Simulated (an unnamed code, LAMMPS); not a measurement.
## Glassy 50SiO2-43CaO-7P2O5 (mol %) (85 atoms) in motion

Wanted: a short trajectory of glassy 50SiO2-43CaO-7P2O5 (mol %) (85 atoms) with its pair distributions.

Main program and level: unnamed code; Kohn-Sham DFT, LDA, PAW (set soft_2), plane waves.

## Step 1: Starting point

The cell holds 85 atoms: 15 Si, 13 Ca, 4 P and 53 O. Its edges and angles: a = 10.504 Å, b = 10.504 Å, c = 10.504 Å, α = 90.0°, β = 90.0°, γ = 90.0°. 85 atoms (15 Si, 13 Ca, 4 P, 53 O) placed at random at 2.63 g/cm³, melted at 4000 K for 10 ps at fixed volume with the Morse and Coulomb pair potential with partial charges (Pedone, Malavasi, Menziani, Cormack and Segre, J. Phys. Chem. B 110, 11780 (2006)). Quenched from 4000 K to 300 K at 30 K/ps and fixed volume, held 10 ps at zero pressure.

Before any run, some limits are plain. The quench rate of 30 K/ps far exceeds what a furnace or splat quench reaches, so expect more defects and frozen-in strain than in a real sample. The starting topology of bonds comes from the classical model, and needn't be the one that DFT or experiment would give. Sampling is at Γ alone, for a cell whose shortest periodic width is 11 Å.

## Step 2: How the cell was made

A classical potential supplies the starting structure, since it reaches far longer times than DFT.

This step: classical MD, Morse and Coulomb pair potential with partial charges (Pedone, Malavasi, Menziani, Cormack and Segre, J. Phys. Chem. B 110, 11780 (2006)) (LAMMPS 22 Jul 2025 - Update 4).

The input, in.lmp:

```
# melt-quench of Si15Ca13P4O53
units metal
atom_style charge
boundary p p p
region box block 0 10.6450 0 10.6450 0 10.6450
create_box 4 box
mass 1 28.0850   # Si
mass 2 40.0780   # Ca
mass 3 30.9738   # P
mass 4 15.9990   # O
create_atoms 1 random 15 76245 NULL overlap 1.5 maxtry 2000
create_atoms 2 random 13 76252 NULL overlap 1.5 maxtry 2000
create_atoms 3 random 4 76259 NULL overlap 1.5 maxtry 2000
create_atoms 4 random 53 76266 NULL overlap 1.5 maxtry 2000
pair_style hybrid/overlay pedone 5.5 coul/long 8.0
pair_coeff * * coul/long
pair_coeff 1 4 pedone 0.340554 2.006700 2.100000 1   # Si-O
pair_coeff 2 4 pedone 0.030211 2.241334 2.923245 5   # Ca-O
pair_coeff 3 4 pedone 0.831326 2.585833 1.800790 1   # P-O
pair_coeff 4 4 pedone 0.042395 1.379316 3.618701 22   # O-O
set type 1 charge 2.4
set type 2 charge 1.2
set type 3 charge 3
set type 4 charge -1.2
kspace_style pppm 1.0e-4
neigh_modify delay 0 every 1 check yes
thermo_style custom step time temp pe press density
thermo_modify norm yes
timestep 0.002
thermo 100
min_style cg
minimize 1e-4 1e-4 200 2000
reset_timestep 0
velocity all create 4000 76246 mom yes dist gaussian
# [... 11 lines left out ...]
fix md all nvt temp 4000 300 0.2
run 61667 post no
unfix md
thermo 1666
fix md all npt temp 300 300 0.2 iso 0 0 2
run 5000 post no
unfix md
write_dump all custom glass.dump id type xs ys zs modify sort id
```

Command:

```bash
$ lmp -in in.lmp -log none -nocite
```

The log of the run:

```text
LAMMPS (22 Jul 2025 - Update 4)
Created orthogonal box = (0 0 0) to (10.645 10.645 10.645)
Created 15 atoms
Created 13 atoms
Created 4 atoms
Created 53 atoms
PPPM initialization ...
  G vector (1/distance) = 0.38459701
  grid = 12 12 12
  estimated relative force accuracy = 5.2550413e-05
   Step          Time           Temp          PotEng         Press         Density
         0   0              0             -0.30643252     680511.59      2.6350191
        90   0.18           0             -15.203571      13977.023      2.6350191
Minimization stats:
  Stopping criterion = energy tolerance
  Energy initial, next-to-last, final =
    -0.306432521568108  -15.2024473219379  -15.2035712054477
  Force two-norm initial, final = 315.3901 4.2062646
  Iterations, force evaluations = 90 126
   Step          Time           Temp          PotEng         Press         Density
[... 7 lines left out ...]
      2499   4.998          3991.0511     -14.740071      54361.703      2.6350191
      3332   6.664          4434.3678     -14.726383      96212.555      2.6350191
      4165   8.33           3701.5231     -14.774069      45425.094      2.6350191
      4998   9.996          4624.2509     -14.793403      56380.451      2.6350191
      5831   11.662         4027.3441     -14.746848      76196.136      2.6350191
[... 1 line left out ...]
   Step          Time           Temp          PotEng         Press         Density
[... 12 lines left out ...]
   Step          Time           Temp          PotEng         Press         Density
[... 1 line left out ...]
     68306   136.612        390.59826     -15.388071     -8345.9411      2.7159256
     69972   139.944        317.97952     -15.387005      8404.6158      2.7332366
     71638   143.276        256.1515      -15.386502     -4605.6386      2.713984
     72667   145.334        337.74204     -15.388506      17279.468      2.7424982
```

## Step 3: Dynamics at 600 K

A Langevin thermostat couples each atom to a heat bath, at the price of damped dynamics. The time step is 1.0 fs.

The input, input.yaml:

```yaml
crystal:
  lattice:
    - [10.50408, 0.0, 0.0]
    - [0.0, 10.50408, 0.0]
    - [0.0, 0.0, 10.50408]
  atoms:
    - { symbol: Si, position: [0.7559, 0.35195, 0.1434] }
    - { symbol: Si, position: [0.79597, 0.31085, 0.85808] }
    - { symbol: Si, position: [0.18185, 0.00443, 0.05316] }
    - { symbol: Si, position: [0.8417, 0.97622, 0.378] }
    - { symbol: Si, position: [0.83667, 0.61662, 0.09046] }
    - { symbol: Si, position: [0.26086, 0.24701, 0.34601] }
    - { symbol: Si, position: [0.36592, 0.98259, 0.41221] }
    - { symbol: Si, position: [0.12579, 0.87952, 0.3289] }
    - { symbol: Si, position: [0.4804, 0.61365, 0.37326] }
    - { symbol: Si, position: [0.38406, 0.36449, 0.92814] }
    - { symbol: Si, position: [0.45708, 0.08363, 0.9665] }
    - { symbol: Si, position: [0.58288, 0.5049, 0.76528] }
    - { symbol: Si, position: [0.06863, 0.59406, 0.28432] }
    - { symbol: Si, position: [0.3155, 0.48901, 0.18138] }
    - { symbol: Si, position: [0.9628, 0.23796, 0.33436] }
    - { symbol: Ca, position: [0.928, 0.10914, 0.66442] }
    - { symbol: Ca, position: [0.26165, 0.95896, 0.7058] }
    - { symbol: Ca, position: [0.62995, 0.81779, 0.8884] }
    - { symbol: Ca, position: [0.57237, 0.8105, 0.16655] }
    - { symbol: Ca, position: [0.20671, 0.66887, 0.58751] }
    - { symbol: Ca, position: [0.59592, 0.79472, 0.56955] }
    - { symbol: Ca, position: [0.55289, 0.13298, 0.67052] }
    - { symbol: Ca, position: [0.09081, 0.50994, 0.8595] }
    - { symbol: Ca, position: [0.95909, 0.44415, 0.59308] }
    - { symbol: Ca, position: [0.81042, 0.62395, 0.38837] }
    - { symbol: Ca, position: [0.58879, 0.1012, 0.29166] }
    - { symbol: Ca, position: [0.81208, 0.97996, 0.06248] }
    - { symbol: Ca, position: [0.0283, 0.28769, 0.01583] }
    - { symbol: P, position: [0.2333, 0.28198, 0.64365] }
    - { symbol: P, position: [0.92063, 0.77577, 0.68114] }
    - { symbol: P, position: [0.61623, 0.3878, 0.49356] }
    - { symbol: P, position: [0.30278, 0.76083, 0.9214] }
    - { symbol: O, position: [0.58371, 0.42863, 0.62903] }
    - { symbol: O, position: [0.23604, 0.64968, 0.97735] }
    - { symbol: O, position: [0.6975, 0.42416, 0.83099] }
    - { symbol: O, position: [0.32093, 0.36345, 0.27822] }
    - { symbol: O, position: [0.75609, 0.1889, 0.7891] }
    - { symbol: O, position: [0.61678, 0.68303, 0.36765] }
    - { symbol: O, position: [0.02206, 0.54179, 0.41629] }
    - { symbol: O, position: [0.59794, 0.64751, 0.74011] }
    - { symbol: O, position: [0.156, 0.16378, 0.67518] }
    - { symbol: O, position: [0.39166, 0.6012, 0.24946] }
    - { symbol: O, position: [0.981, 0.90584, 0.36768] }
    - { symbol: O, position: [0.43355, 0.77015, 0.98225] }
    - { symbol: O, position: [0.16175, 0.94817, 0.19751] }
    - { symbol: O, position: [0.45118, 0.0137, 0.83239] }
    - { symbol: O, position: [0.3013, 0.75442, 0.77659] }
    - { symbol: O, position: [0.73915, 0.50652, 0.13347] }
    - { symbol: O, position: [0.88447, 0.11476, 0.30446] }
    - { symbol: O, position: [0.44504, 0.91386, 0.3015] }
    - { symbol: O, position: [0.45852, 0.47159, 0.84521] }
    - { symbol: O, position: [0.93045, 0.62911, 0.21238] }
    - { symbol: O, position: [0.84534, 0.73814, 0.56812] }
    - { symbol: O, position: [0.74981, 0.43153, 0.47132] }
    - { symbol: O, position: [0.11542, 0.22442, 0.29566] }
    - { symbol: O, position: [0.76042, 0.75016, 0.07238] }
    - { symbol: O, position: [0.57931, 0.02217, 0.04265] }
    - { symbol: O, position: [0.46548, 0.23353, 0.94177] }
    - { symbol: O, position: [0.05341, 0.0689, 0.01687] }
    - { symbol: O, position: [0.20989, 0.88093, 0.95564] }
    - { symbol: O, position: [0.16052, 0.51503, 0.19393] }
    - { symbol: O, position: [0.40474, 0.66811, 0.48471] }
    - { symbol: O, position: [0.8001, 0.29494, 0.01175] }
    - { symbol: O, position: [0.78875, 0.99247, 0.51204] }
    - { symbol: O, position: [0.34288, 0.12574, 0.35456] }
    - { symbol: O, position: [0.00429, 0.66095, 0.71995] }
    - { symbol: O, position: [0.95398, 0.25374, 0.48165] }
    - { symbol: O, position: [0.73393, 0.93192, 0.27578] }
    - { symbol: O, position: [0.65533, 0.29026, 0.21805] }
    - { symbol: O, position: [0.89748, 0.3392, 0.22657] }
    - { symbol: O, position: [0.2239, 0.91848, 0.43097] }
    - { symbol: O, position: [0.93738, 0.34185, 0.8074] }
    - { symbol: O, position: [0.02038, 0.87828, 0.65594] }
    - { symbol: O, position: [0.82454, 0.82269, 0.77944] }
    - { symbol: O, position: [0.52426, 0.46589, 0.41453] }
    - { symbol: O, position: [0.60197, 0.24333, 0.48225] }
    - { symbol: O, position: [0.36497, 0.25989, 0.69073] }
    - { symbol: O, position: [0.43828, 0.97886, 0.54308] }
    - { symbol: O, position: [0.1318, 0.72814, 0.31465] }
    - { symbol: O, position: [0.23981, 0.27662, 0.49565] }
    - { symbol: O, position: [0.32035, 0.06599, 0.04031] }
    - { symbol: O, position: [0.38929, 0.43581, 0.06382] }
    - { symbol: O, position: [0.23658, 0.3377, 0.91824] }
    - { symbol: O, position: [0.92734, 0.56274, 0.98957] }
    - { symbol: O, position: [0.17677, 0.41652, 0.66561] }
kpoints:
  mp_grid: { grid: [1, 1, 1] }
hamiltonian:
  xc: lda
scf:
  occupations: { method: gaussian, width: 0.025 }
output:
  forces: true
md:
  timestep: 1.0
  n_steps: 237
  ensemble: nvt_langevin
  temperature: 600
  initial_velocities: maxwell_boltzmann
  seed: 4178
```

Command:

```bash
$ dft run input.yaml --threads 4 --pin off --max-ram 8192MiB --backend cpu --events-out ev --progress --plain --runs-dir out
```

The log of the run:

```text
Warning: md: disabling space-group detection — thermal motion breaks the input geometry's symmetry, so no spatial operation reduces the k-mesh or symmetrises the density; time reversal is kept, so that k and −k are solved as one point where they differ and the mesh holds both, and exact exchange and, on two spinor components, a DFT+U term hold to it where the run has them: [...]
Engine: dft, aarch64-unknown-linux-gnu
Pseudopotentials: kind: paw
Pseudopotential: Si, paw, valence charge 4, recommended cutoff 420 eV (normal), Si.paw
Pseudopotential: Ca, paw, valence charge 10, recommended cutoff 420 eV (normal), Ca.paw
Pseudopotential: P, paw, valence charge 5, recommended cutoff 420 eV (normal), P.paw
Pseudopotential: O, paw, valence charge 6, recommended cutoff 420 eV (normal), O.paw
[... 3 lines on functional and potentials left out ...]
Crystal: 85 atoms, lattice volume = 1158.975 Å³
Basis set: ecut = 420 eV, 22743 PW (Γ)
Bands: 349, of which v1, the nominal top of the filled ones, is band 264 counted from 1 (263 counted from 0)
Symmetry: 1 space group operations
k-points: 1
[... 13 lines on functional and potentials left out ...]
Initial density: superposition of atomic densities (neutral atoms: chi_scale 0, normalization atom), corrected by the library's trained network
Initial wavefunctions: pseudopotential atomic-orbital guess
Functional: x = slater, c = lda
SCF iter   1: F=—  HF=-64609.511135 eV  |F-HF|=—  |Δ(HF+E_count)|=         —  Δρ=1.39e-2  dr2=2.07e0  ethr=1.77e-3  ⟨swp⟩=10.0  Hψ=2165  notcnv=0  defer=46
preconditioner: auto → Resta (q_TF=auto, 2.393 Å⁻¹)  ε∞=3.5  [insulator: Δε(μ)=2.815 eV  Ē_g=15.321 eV  σ=0.025 eV  W_gap=1.00  n_scr=256 (ndim 8)  ℏωp=24.4 eV  f_vac=0.102  D(μ)=0.00/eV (n_scr^D=0)  ε∞_Penn≈3.5]
SCF iter   2: F=—  HF=-64608.963772 eV  |F-HF|=—  |Δ(HF+E_count)|=   5.47e-1  Δρ=4.32e-3  dr2=1.00e-1  ethr=3.92e-4  ⟨swp⟩=2.0  Hψ=576  notcnv=0  defer=79
SCF iter   3: F=—  HF=-64608.937697 eV  |F-HF|=—  |Δ(HF+E_count)|=   2.61e-2  Δρ=1.88e-3  dr2=3.31e-2  ethr=1.90e-5  ⟨swp⟩=3.0  Hψ=450  notcnv=0  defer=79
SCF iter   4: F=—  HF=-64608.932854 eV  |F-HF|=—  |Δ(HF+E_count)|=   4.84e-3  Δρ=1.30e-3  dr2=1.62e-2  ethr=6.27e-6  ⟨swp⟩=2.0  Hψ=431  notcnv=0  defer=79
SCF iter   5: F=—  HF=-64608.928688 eV  |F-HF|=—  |Δ(HF+E_count)|=   4.17e-3  Δρ=2.84e-4  dr2=1.01e-3  ethr=3.06e-6  ⟨swp⟩=2.0  Hψ=429  notcnv=0  defer=79
SCF iter   6: F=—  HF=-64608.928630 eV  |F-HF|=—  |Δ(HF+E_count)|=   5.74e-5  Δρ=1.21e-4  dr2=1.60e-4  ethr=1.91e-7  ⟨swp⟩=2.0  Hψ=470  notcnv=0  defer=79
SCF iter   7: F=—  HF=-64608.928588 eV  |F-HF|=—  |Δ(HF+E_count)|=   4.26e-5  Δρ=3.22e-5  dr2=1.19e-5  ethr=3.02e-8  ⟨swp⟩=2.0  Hψ=500  notcnv=0  defer=79
SCF iter   8: F=—  HF=-64608.930452 eV  |F-HF|=—  |Δ(HF+E_count)|=   1.86e-3  Δρ=1.31e-5  dr2=2.04e-6  ethr=2.25e-9  ⟨swp⟩=2.0  Hψ=516  notcnv=0  defer=79
SCF iter   9: F=—  HF=-64608.930452 eV  |F-HF|=—  |Δ(HF+E_count)|=   1.64e-7  Δρ=6.45e-6  dr2=4.32e-7  ethr=3.86e-10  ⟨swp⟩=2.0  Hψ=453  notcnv=0  defer=79
SCF iter  10: F=-64608.930452 eV  HF=-64608.930452 eV  |F-HF|=1.41e-8  |Δ(HF+E_count)|=   8.21e-9  Δρ=1.76e-6  dr2=4.82e-8  ethr=1.61e-11  ⟨swp⟩=3.0  Hψ=1140  notcnv=0
SCF 1 converged in 10 iterations: F = -64608.930452 eV  dr2 = 4.82e-8
  greatest PAW one-centre occupation: 0.996 electrons in one spin orbital (limit 2), on the Ca atom at site 24 (counted from 0), in its partial waves of l = 0
md step     0: t =     0.00 fs  T =   592.9 K  F+E_penalty+E_count = -64608.93045183 eV  E_kin = 6.514704 eV  (10 SCF iters)
[... from here on, the SCF cycles and remarks between the steps are left out ...]
md step     1: t =     1.00 fs  T =   595.5 K  F+E_penalty+E_count = -64608.90327526 eV  E_kin = 6.543295 eV  (8 SCF iters)
md step     2: t =     2.00 fs  T =   606.5 K  F+E_penalty+E_count = -64608.97242146 eV  E_kin = 6.663576 eV  (9 SCF iters)
md step     3: t =     3.00 fs  T =   640.6 K  F+E_penalty+E_count = -64609.12166904 eV  E_kin = 7.037970 eV  (9 SCF iters)
md step     4: t =     4.00 fs  T =   650.3 K  F+E_penalty+E_count = -64609.34068277 eV  E_kin = 7.145393 eV  (9 SCF iters)
md step     5: t =     5.00 fs  T =   656.1 K  F+E_penalty+E_count = -64609.60659909 eV  E_kin = 7.209139 eV  (6 SCF iters)
md step     6: t =     6.00 fs  T =   674.7 K  F+E_penalty+E_count = -64609.87438073 eV  E_kin = 7.413085 eV  (6 SCF iters)
md step     7: t =     7.00 fs  T =   669.2 K  F+E_penalty+E_count = -64610.09446459 eV  E_kin = 7.352545 eV  (6 SCF iters)
md step     8: t =     8.00 fs  T =   674.6 K  F+E_penalty+E_count = -64610.25673762 eV  E_kin = 7.412156 eV  (7 SCF iters)
md step     9: t =     9.00 fs  T =   677.9 K  F+E_penalty+E_count = -64610.34680313 eV  E_kin = 7.447854 eV  (6 SCF iters)
md step    10: t =    10.00 fs  T =   663.8 K  F+E_penalty+E_count = -64610.35291480 eV  E_kin = 7.292920 eV  (9 SCF iters)
md step    11: t =    11.00 fs  T =   650.3 K  F+E_penalty+E_count = -64610.28592965 eV  E_kin = 7.144959 eV  (6 SCF iters)
md step    12: t =    12.00 fs  T =   639.0 K  F+E_penalty+E_count = -64610.16747738 eV  E_kin = 7.021079 eV  (6 SCF iters)
md step    13: t =    13.00 fs  T =   639.9 K  F+E_penalty+E_count = -64610.01676377 eV  E_kin = 7.030934 eV  (7 SCF iters)
md step    14: t =    14.00 fs  T =   623.7 K  F+E_penalty+E_count = -64609.85851919 eV  E_kin = 6.852181 eV  (6 SCF iters)
md step    15: t =    15.00 fs  T =   618.0 K  F+E_penalty+E_count = -64609.70829543 eV  E_kin = 6.790294 eV  (6 SCF iters)
md step    16: t =    16.00 fs  T =   619.8 K  F+E_penalty+E_count = -64609.57770703 eV  E_kin = 6.809919 eV  (6 SCF iters)
md step    17: t =    17.00 fs  T =   601.7 K  F+E_penalty+E_count = -64609.48794773 eV  E_kin = 6.610673 eV  (6 SCF iters)
md step    18: t =    18.00 fs  T =   590.2 K  F+E_penalty+E_count = -64609.44741027 eV  E_kin = 6.484698 eV  (6 SCF iters)
md step    19: t =    19.00 fs  T =   596.8 K  F+E_penalty+E_count = -64609.45864956 eV  E_kin = 6.556907 eV  (6 SCF iters)
md step    20: t =    20.00 fs  T =   604.4 K  F+E_penalty+E_count = -64609.51232787 eV  E_kin = 6.640207 eV  (9 SCF iters)
md step    21: t =    21.00 fs  T =   611.4 K  F+E_penalty+E_count = -64609.59675670 eV  E_kin = 6.717718 eV  (6 SCF iters)
md step    22: t =    22.00 fs  T =   614.7 K  F+E_penalty+E_count = -64609.68947613 eV  E_kin = 6.754280 eV  (6 SCF iters)
md step    23: t =    23.00 fs  T =   620.6 K  F+E_penalty+E_count = -64609.77614397 eV  E_kin = 6.818273 eV  (6 SCF iters)
[...]
md step   230: t =   230.00 fs  T =   548.3 K  F+E_penalty+E_count = -64610.86104980 eV  E_kin = 6.024159 eV  (9 SCF iters)
md step   231: t =   231.00 fs  T =   569.3 K  F+E_penalty+E_count = -64610.85231791 eV  E_kin = 6.254927 eV  (6 SCF iters)
md step   232: t =   232.00 fs  T =   581.2 K  F+E_penalty+E_count = -64610.84051955 eV  E_kin = 6.385732 eV  (6 SCF iters)
md step   233: t =   233.00 fs  T =   567.8 K  F+E_penalty+E_count = -64610.81482630 eV  E_kin = 6.238917 eV  (6 SCF iters)
md step   234: t =   234.00 fs  T =   545.7 K  F+E_penalty+E_count = -64610.78401984 eV  E_kin = 5.995453 eV  (6 SCF iters)
md step   235: t =   235.00 fs  T =   556.0 K  F+E_penalty+E_count = -64610.76189556 eV  E_kin = 6.109147 eV  (6 SCF iters)
md step   236: t =   236.00 fs  T =   565.0 K  F+E_penalty+E_count = -64610.76130949 eV  E_kin = 6.207715 eV  (6 SCF iters)
md step   237: t =   237.00 fs  T =   569.3 K  F+E_penalty+E_count = -64610.80709619 eV  E_kin = 6.255257 eV  (9 SCF iters)
SCF converged after 9 iterations
Free energy (F): -64610.807096 eV
Harris-Foulkes:  -64610.807096 eV  (|F-HF|=9.24e-10)
Internal energy: -64610.807096 eV  (E = F + TS)
E sigma→0 (E₀):  -64610.807096 eV
Fermi energy:    6.160485 eV
--- Per-component energies (eV) ---
  E_band       = -3215.571515
  E_kinetic    = 13988.724386
  E_local      = -36069.231457  (includes V_loc(G=0)·N_el)
  E_nonlocal   = 4033.099716
  E_hartree    = 12964.724438
  E_xc         = -6715.780562
  E_vxc        = -8166.714043  (∫ρ·V_xc dr)
  E_paw        = -27902.348126  (= ΣΔE_a)
  E_vpaw       = -2931.034694  (= ΣTr[D̂ρ^β])
  E_aug_tail   = 0.136387  (compensation charges beyond the density's cutoff)
  E_ewald      = -24920.684240
  E_core_change = 10.552361  (= ΣΔE_core)
  E_smearing   = -0.000000  (= −TS)
  E_closure    = -0.000000  (closes the sum)
  Σ components = -64610.807096   (vs F -64610.807096, Δ=0.00e0)
--- Forces (eV/Å), atoms counted from 1 ---
  atom   1  Si     0.25605923     0.84880913     0.01664608
  atom   2  Si     3.03477855    -0.05782432     0.12627521
  atom   3  Si     0.63124069     1.09984822     1.50040443
  atom   4  Si     0.16917910    -3.85684884     0.88514508
  atom   5  Si     2.16373873     1.04416099    -2.71350929
  atom   6  Si     2.32850589    -0.72601510    -2.91240206
  atom   7  Si     1.61433742    -0.46226598    -0.42995471
  atom   8  Si    -0.03501845     3.28925238    -0.40057497
  atom   9  Si     0.87129779    -0.26254106    -3.70189183
  atom  10  Si    -1.39422137     0.31047575    -0.42094446
  atom  11  Si    -0.18546599    -0.77894166    -0.73197772
  atom  12  Si    -0.85650723     1.08206481    -2.44372664
  atom  13  Si    -0.06219000     3.20169277     0.13754832
  atom  14  Si     2.57573534     0.19063219     4.70538585
[...]
atom  84  O     -0.29711482     0.45844567     1.18695616
  atom  85  O      0.79463305    -1.93450125    -1.00545595
  max |Σ_I F_I| component: 2.22e-4 eV/Å
--- MD trajectory: 237 steps, t = 0.0 → 237.0 fs ---
  final state: T = 569.3 K   F+E_penalty+E_count = -64610.80709619 eV   E_kin = 6.255257 eV
```

The job ended after 50 min (4 threads of Arm Neoverse N1, shared host; peak memory 1.5 GiB; 3.1 h of CPU time).

Reading the cycles: dr2 is the Hartree energy of the density residual (eV), the measure of convergence; HF is the Harris–Foulkes estimate of the energy, which meets the free energy F at convergence.

The program notes that it switched symmetry off.

The trajectory, sampled:

```csv
time (fs),T (K),potential (meV/atom)
0.0,593,0.0
16.0,620,-7.6
32.0,551,-7.2
47.0,559,-10.7
63.0,575,-9.2
79.0,627,-13.1
95.0,608,-16.0
111.0,630,-15.5
126.0,604,-11.4
142.0,711,-23.9
158.0,664,-14.8
174.0,621,-18.7
190.0,566,-25.3
205.0,548,-25.4
221.0,546,-25.9
237.0,569,-22.1
```

Mean square displacement from the first frame to the last: Si 0.12 Å², Ca 0.29 Å², P 0.14 Å², O 0.23 Å².

(Continued in part 2 of 3.)

[Logs are printed without paths, hosts, clocks, repeated set-up lines and the standing remarks that a program may print on its own settings, such as how far it seeks lower states.]

[Hosts, paths, dates, database ids (printed as entryN), source tags and the programs' standing remarks are cut or masked in the printed files.]
